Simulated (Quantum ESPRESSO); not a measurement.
# BaF2 (Frankdicksonite): phonons by level of theory

Aim: how far do the phonons of BaF2 (Frankdicksonite) hang on the functional and the potentials?

Program: Quantum ESPRESSO 7.5. Level of theory: DFT LDA, scalar-relativistic, plane waves, PseudoDojo norm-conserving pseudopotentials. Results are calculated unless marked as measured.

**1. Set-up**

It takes space group Fm-3m (No. 225, cubic). The conventional cell has a = 6.200 Å, b = 6.200 Å, c = 6.200 Å, α = 90.00°, β = 90.00°, γ = 90.00°. Nearest to Ba lie 8 F at 2.68 Å. Nearest to F lie 4 Ba at 2.68 Å. Farther neighbours and most contacts between anions are not listed.

**2. A first look**

A cheap run with smearing and empty bands tells whether the crystal has a gap, which decides between fixed occupations and smearing later on.

probe.in

```
 &control
    calculation='scf',
    prefix='x',
    outdir='./tmp',
    pseudo_dir='./pseudo',
    tprnfor=.true.,
    tstress=.true.,
    verbosity='high',
 /
 &system
    ibrav=0,
    nat=3,
    ntyp=2,
    ecutwfc=84.0,
    occupations='smearing',
    smearing='gaussian',
    degauss=0.01,
 /
 &electrons
    conv_thr=1.0d-07,
    mixing_beta=0.7,
    electron_maxstep=100,
 /
ATOMIC_SPECIES
 Ba    137.3270  Ba.upf
 F      18.9984  F.upf
CELL_PARAMETERS angstrom
    -3.100050000    0.000000000    3.100050000
     0.000000000    3.100050000    3.100050000
    -3.100050000    3.100050000    0.000000000
ATOMIC_POSITIONS crystal
 Ba     0.000000000   0.000000000   0.000000000
 F      0.750000000   0.750000000   0.750000000
 F      0.250000000   0.250000000   0.250000000
K_POINTS automatic
 6 6 6 0 0 0
```

Command:

```sh
$ OMP_NUM_THREADS=1 mpirun -n 4 pw.x -nk 4 -in probe.in > probe.out
```

Log:

```text
[banners, grids, parts of the stress and lines that vanish by symmetry left out]
Program PWSCF v.7.5
     Message from routine setup:
     using ibrav=0 with symmetry is DISCOURAGED, use correct ibrav instead
[...]
kinetic-energy cutoff     =      84.0000  Ry
     charge density cutoff     =     336.0000  Ry
     scf convergence threshold =      1.0E-07
[...]
Exchange-correlation= SLA  PW   NOGX NOGC
                           (   1   4   0   0   0   0   0)
[...]
48 Sym. Ops., with inversion, found
[...]
(     0          1          0      )
                  (     0          0          1      )
[...]
(  0.0000000  1.0000000  0.0000000 )
                  ( -0.0000000 -0.0000000  1.0000000 )
[...]
(     1          0         -1      )
                  (     0          0         -1      )
[...]
(     0          1         -1      )
                  (     0          1          0      )
[...]
( -1.0000000  0.0000000  0.0000000 )
                  (  0.0000000  1.0000000 -0.0000000 )
[...]
number of k points=    16  Gaussian smearing, width (Ry)=  0.0100
[...]
End of self-consistent calculation
[...]
the Fermi energy is     6.7381 ev
!    total energy              =    -155.16443635 Ry
[...]
convergence has been achieved in   8 iterations
[...]
atom    1 type  1   force =     0.00000000   -0.00000000    0.00000000
     atom    2 type  2   force =     0.00000000    0.00000000    0.00000000
     atom    3 type  2   force =    -0.00000000   -0.00000000   -0.00000000
[...]
Total force =     0.000000     Total SCF correction =     0.000000
[...]
total   stress  (Ry/bohr**3)                   (kbar)     P=      -41.50
[...]
XML data file, charge density, pseudopotentials, collected wavefunctions

   JOB DONE.
```

Wall time 6.8 s (4 MPI ranks of Arm Neoverse V1, shared host).

Numbers from this step:

```yaml
volume_per_atom: 19.86 Å³
pressure: -4.15 GPa
gap_on_the_k_mesh: 6.451 eV
```

A gap of 6.5 eV opens on this mesh, so the crystal is taken as an insulator; the start stands at -4.2 GPa.

**3. Relaxing the cell and atoms**

The relaxation runs at a cutoff a fifth above that of the response, since stress converges more slowly with the basis than frequencies do. Forces and stress are brought to rest with tight thresholds.

relax.in

```
 &control
    calculation='vc-relax',
    prefix='x',
    outdir='./tmp',
    pseudo_dir='./pseudo',
    tprnfor=.true.,
    tstress=.true.,
    forc_conv_thr=2.0d-05,
    etot_conv_thr=1.0d-07,
    nstep=40,
 /
 &system
    ibrav=0,
    nat=3,
    ntyp=2,
    ecutwfc=101,
    occupations='fixed',
    nbnd=14,
 /
 &electrons
    conv_thr=1.0d-11,
    mixing_beta=0.7,
    electron_maxstep=100,
 /
 &ions
 /
 &cell
    press_conv_thr=0.2,
 /
ATOMIC_SPECIES
 Ba    137.3270  Ba.upf
 F      18.9984  F.upf
CELL_PARAMETERS angstrom
    -3.100050000    0.000000000    3.100050000
     0.000000000    3.100050000    3.100050000
    -3.100050000    3.100050000    0.000000000
ATOMIC_POSITIONS crystal
 Ba     0.000000000   0.000000000   0.000000000
 F      0.750000000   0.750000000   0.750000000
 F      0.250000000   0.250000000   0.250000000
K_POINTS automatic
 8 8 8 0 0 0
```

Command:

```sh
$ OMP_NUM_THREADS=1 mpirun -n 4 pw.x -nk 4 -in relax.in > relax.out
```

Log:

```text
[banners, grids, parts of the stress and lines that vanish by symmetry left out]
[banner, memory and clock lines left out]
Program PWSCF v.7.5

[...]
kinetic-energy cutoff     =     101.0000  Ry
     charge density cutoff     =     404.0000  Ry
     scf convergence threshold =      1.0E-11
[...]
energy convergence thresh.=      1.0E-07
     force convergence thresh. =      2.0E-05
     press convergence thresh. =      2.0E-01
     Exchange-correlation= SLA  PW   NOGX NOGC
                           (   1   4   0   0   0   0   0)
[...]
48 Sym. Ops., with inversion, found
[...]
number of k points=    29
[...]
End of self-consistent calculation
[...]
highest occupied, lowest unoccupied level (ev):     2.7884    9.2207
!    total energy              =    -155.16447955 Ry
[...]
convergence has been achieved in  12 iterations
[...]
atom    1 type  1   force =    -0.00000000   -0.00000000    0.00000000
     atom    2 type  2   force =    -0.00000000    0.00000000   -0.00000000
     atom    3 type  2   force =    -0.00000000   -0.00000000    0.00000000
     Total force =     0.000000     Total SCF correction =     0.000000
[...]
total   stress  (Ry/bohr**3)                   (kbar)     P=      -41.53
[...]
number of bfgs steps    =   0
[...]
CELL_PARAMETERS (angstrom)
[...]
ATOMIC_POSITIONS (crystal)
Ba               0.0000000000        0.0000000000       -0.0000000000
F                0.7500000000        0.7500000000        0.7500000000
F                0.2500000000        0.2500000000        0.2500000000
[...]
New effective cutoffs (rho, wfc):  409.24  102.44
[...]
End of self-consistent calculation
[...]
highest occupied, lowest unoccupied level (ev):     2.9917    9.5112
!    total energy              =    -155.16654687 Ry
[...]
convergence has been achieved in   8 iterations
[...]
atom    1 type  1   force =     0.00000000    0.00000000   -0.00000000
     atom    2 type  2   force =    -0.00000000   -0.00000000    0.00000000
     atom    3 type  2   force =     0.00000000    0.00000000    0.00000000
     Total force =     0.000000     Total SCF correction =     0.000000
[...]
total   stress  (Ry/bohr**3)                   (kbar)     P=      -30.17
[...]
number of bfgs steps    =   1
[...]
CELL_PARAMETERS (angstrom)
[...]
ATOMIC_POSITIONS (crystal)
Ba              -0.0000000000        0.0000000000        0.0000000000
[...]
New effective cutoffs (rho, wfc):  418.10  104.66
[...]
End of self-consistent calculation
[...]
highest occupied, lowest unoccupied level (ev):     3.3124    9.9631
!    total energy              =    -155.16829444 Ry
[...]
convergence has been achieved in   9 iterations
[...]
atom    1 type  1   force =     0.00000000    0.00000000    0.00000000
     atom    2 type  2   force =     0.00000000    0.00000000    0.00000000
     atom    3 type  2   force =     0.00000000    0.00000000    0.00000000
     Total force =     0.000000     Total SCF correction =     0.000000
[...]
total   stress  (Ry/bohr**3)                   (kbar)     P=      -10.47
[...]
number of bfgs steps    =   2
[...]
CELL_PARAMETERS (angstrom)
[...]
ATOMIC_POSITIONS (crystal)
[...]
New effective cutoffs (rho, wfc):  422.78  105.83
[...]
End of self-consistent calculation
[...]
highest occupied, lowest unoccupied level (ev):     3.4852   10.2033
!    total energy              =    -155.16850047 Ry
[...]
convergence has been achieved in   9 iterations
[...]
atom    1 type  1   force =    -0.00000000   -0.00000000   -0.00000000
     atom    2 type  2   force =     0.00000000    0.00000000    0.00000000
     atom    3 type  2   force =    -0.00000000    0.00000000    0.00000000
     Total force =     0.000000     Total SCF correction =     0.000000
[...]
total   stress  (Ry/bohr**3)                   (kbar)     P=        1.04
[...]
number of bfgs steps    =   3
[...]
CELL_PARAMETERS (angstrom)
[...]
ATOMIC_POSITIONS (crystal)
[...]
New effective cutoffs (rho, wfc):  422.36  105.72
[...]
End of self-consistent calculation
[...]
highest occupied, lowest unoccupied level (ev):     3.4695   10.1816
!    total energy              =    -155.16850240 Ry
[...]
convergence has been achieved in   6 iterations
[...]
atom    1 type  1   force =    -0.00000000   -0.00000000   -0.00000000
     atom    2 type  2   force =     0.00000000    0.00000000   -0.00000000
     atom    3 type  2   force =     0.00000000    0.00000000    0.00000000
     Total force =     0.000000     Total SCF correction =     0.000000
[...]
total   stress  (Ry/bohr**3)                   (kbar)     P=       -0.03
[...]
number of bfgs steps    =   4
[...]
small trust_radius: resetting bfgs history
[...]
CELL_PARAMETERS (angstrom)
[...]
ATOMIC_POSITIONS (crystal)
[...]
New effective cutoffs (rho, wfc):  422.36  105.72
[...]
End of self-consistent calculation
[...]
highest occupied, lowest unoccupied level (ev):     3.4697   10.1818
!    total energy              =    -155.16850240 Ry
[...]
convergence has been achieved in   3 iterations
[...]
atom    1 type  1   force =    -0.00000000   -0.00000000    0.00000000
     atom    2 type  2   force =     0.00000000    0.00000000    0.00000000
     atom    3 type  2   force =     0.00000000    0.00000000    0.00000000
     Total force =     0.000000     Total SCF correction =     0.000000
[...]
total   stress  (Ry/bohr**3)                   (kbar)     P=       -0.02
[...]
bfgs converged in   6 scf cycles and   5 bfgs steps
[...]
End of BFGS Geometry Optimization
     Final enthalpy           =    -155.1685024016 Ry
     File ./tmp/x.bfgs deleted, as requested
[...]
CELL_PARAMETERS (angstrom)
[...]
ATOMIC_POSITIONS (crystal)
[...]
F                0.7500000000        0.7500000000        0.7500000000
F                0.2500000000        0.2500000000        0.2500000000
[...]
Final scf calculation at the relaxed structure.
[...]
kinetic-energy cutoff     =     101.0000  Ry
     charge density cutoff     =     404.0000  Ry
     scf convergence threshold =      1.0E-13
[...]
press convergence thresh. =      2.0E-01
     Exchange-correlation= SLA  PW   NOGX NOGC
                           (   1   4   0   0   0   0   0)
[...]
48 Sym. Ops., with inversion, found
[...]
number of k points=    29
[...]
c_bands:  1 eigenvalues not converged
[...]
End of self-consistent calculation
[...]
highest occupied, lowest unoccupied level (ev):     3.4697   10.1818
!    total energy              =    -155.16849340 Ry
[...]
convergence has been achieved in  13 iterations
[...]
atom    1 type  1   force =    -0.00000000   -0.00000000   -0.00000000
     atom    2 type  2   force =     0.00000000   -0.00000000    0.00000000
     atom    3 type  2   force =     0.00000000    0.00000000   -0.00000000
     Total force =     0.000000     Total SCF correction =     0.000000
[...]
total   stress  (Ry/bohr**3)                   (kbar)     P=       -0.06
[...]
XML data file, charge density, pseudopotentials, collected wavefunctions
```

Wall time 1.9 min (4 MPI ranks).

Step by step:

```tsv
step	energy less that of the first step (eV)	largest force (eV/Å)	pressure (GPa)	volume (Å³)
1	0.0000	0.0000	-4.15	59.58
2	-0.0281	0.0000	-3.02	58.33
3	-0.0519	0.0000	-1.05	56.49
4	-0.0547	0.0000	0.10	55.55
5	-0.0547	0.0000	0.00	55.64
6	-0.0547	0.0000	0.00	55.63
7	-0.0546	0.0000	-0.01	55.63
```

```tsv
conventional cell, symmetrised	before	after	change
a (Å)	6.200	6.060	-2.3 %
b (Å)	6.200	6.060	-2.3 %
c (Å)	6.200	6.060	-2.3 %
volume (Å³/atom)	19.86	18.54	-6.6 %
```

The relaxed structure:

```
CELL_PARAMETERS angstrom
-3.02997 0.00000 3.02997
0.00000 3.02997 3.02997
-3.02997 3.02997 0.00000
ATOMIC_POSITIONS crystal
Ba 0.00000 0.00000 0.00000
F 0.75000 0.75000 0.75000
F 0.25000 0.25000 0.25000
```

The last row of the table of steps is pw.x's closing run on a basis chosen anew for the final cell, so its energy can jump.

This step gave:

```
volume per atom   : 18.54 Å³
pressure          : -0.006000 GPa
gap on the k-mesh : 6.712 eV
```

The volume changes by -6.6 % from the cell with which this run began.

**4. Ground state**

Perturbation theory inherits every error of the wavefunctions, so the threshold is set near the limit of the arithmetic. With a gap, occupations are fixed, which also allows the response to an electric field.

scf.in

```
 &control
    calculation='scf',
    prefix='x',
    outdir='./tmp',
    pseudo_dir='./pseudo',
    tprnfor=.true.,
    tstress=.true.,
 /
 &system
    ibrav=0,
    nat=3,
    ntyp=2,
    ecutwfc=84.0,
    occupations='fixed',
    nbnd=14,
 /
 &electrons
    conv_thr=1.0d-12,
    mixing_beta=0.7,
    electron_maxstep=100,
 /
ATOMIC_SPECIES
 Ba    137.3270  Ba.upf
 F      18.9984  F.upf
CELL_PARAMETERS angstrom
    -3.029967808    0.000000000    3.029967808
     0.000000000    3.029967808    3.029967808
    -3.029967808    3.029967808    0.000000000
ATOMIC_POSITIONS crystal
 Ba     0.000000000   0.000000000   0.000000000
 F      0.750000000   0.750000000   0.750000000
 F      0.250000000   0.250000000   0.250000000
K_POINTS automatic
 8 8 8 0 0 0
```

Command:

```sh
$ OMP_NUM_THREADS=1 mpirun -n 4 pw.x -nk 4 -in scf.in > scf.out
```

Log:

```text
[banners, grids, parts of the stress and lines that vanish by symmetry left out]
[banner, memory and clock lines left out]
Program PWSCF v.7.5

[...]
kinetic-energy cutoff     =      84.0000  Ry
     charge density cutoff     =     336.0000  Ry
     scf convergence threshold =      1.0E-12
[...]
Exchange-correlation= SLA  PW   NOGX NOGC
                           (   1   4   0   0   0   0   0)
[...]
48 Sym. Ops., with inversion, found
[...]
number of k points=    29
[...]
End of self-consistent calculation
[...]
highest occupied, lowest unoccupied level (ev):     3.4697   10.1818
!    total energy              =    -155.16845011 Ry
[...]
convergence has been achieved in  13 iterations
[...]
atom    1 type  1   force =     0.00000000    0.00000000    0.00000000
     atom    2 type  2   force =    -0.00000000    0.00000000   -0.00000000
     atom    3 type  2   force =    -0.00000000    0.00000000    0.00000000
     Total force =     0.000000     Total SCF correction =     0.000000
[...]
total   stress  (Ry/bohr**3)                   (kbar)     P=       -0.08
[...]
XML data file, charge density, pseudopotentials, collected wavefunctions
```

Elapsed: 13 s, on 4 MPI ranks; 51 s of CPU time.

This step gave:

| Property | Result |
| --- | --- |
| pressure | -0.008 GPa |

The cell stands at -0.008 GPa, close enough for phonons.

(Continued in part 2 of 7.)

[Host names and launcher messages were left out of these logs when they were recorded.]

[Logs are printed without paths, hosts, clocks, repeated set-up lines and the standing remarks that a program may print on its own settings, such as how far it seeks lower states.]

[Hosts, paths, dates, database ids (printed as entryN), source tags and the programs' standing remarks are cut or masked in the printed files.]
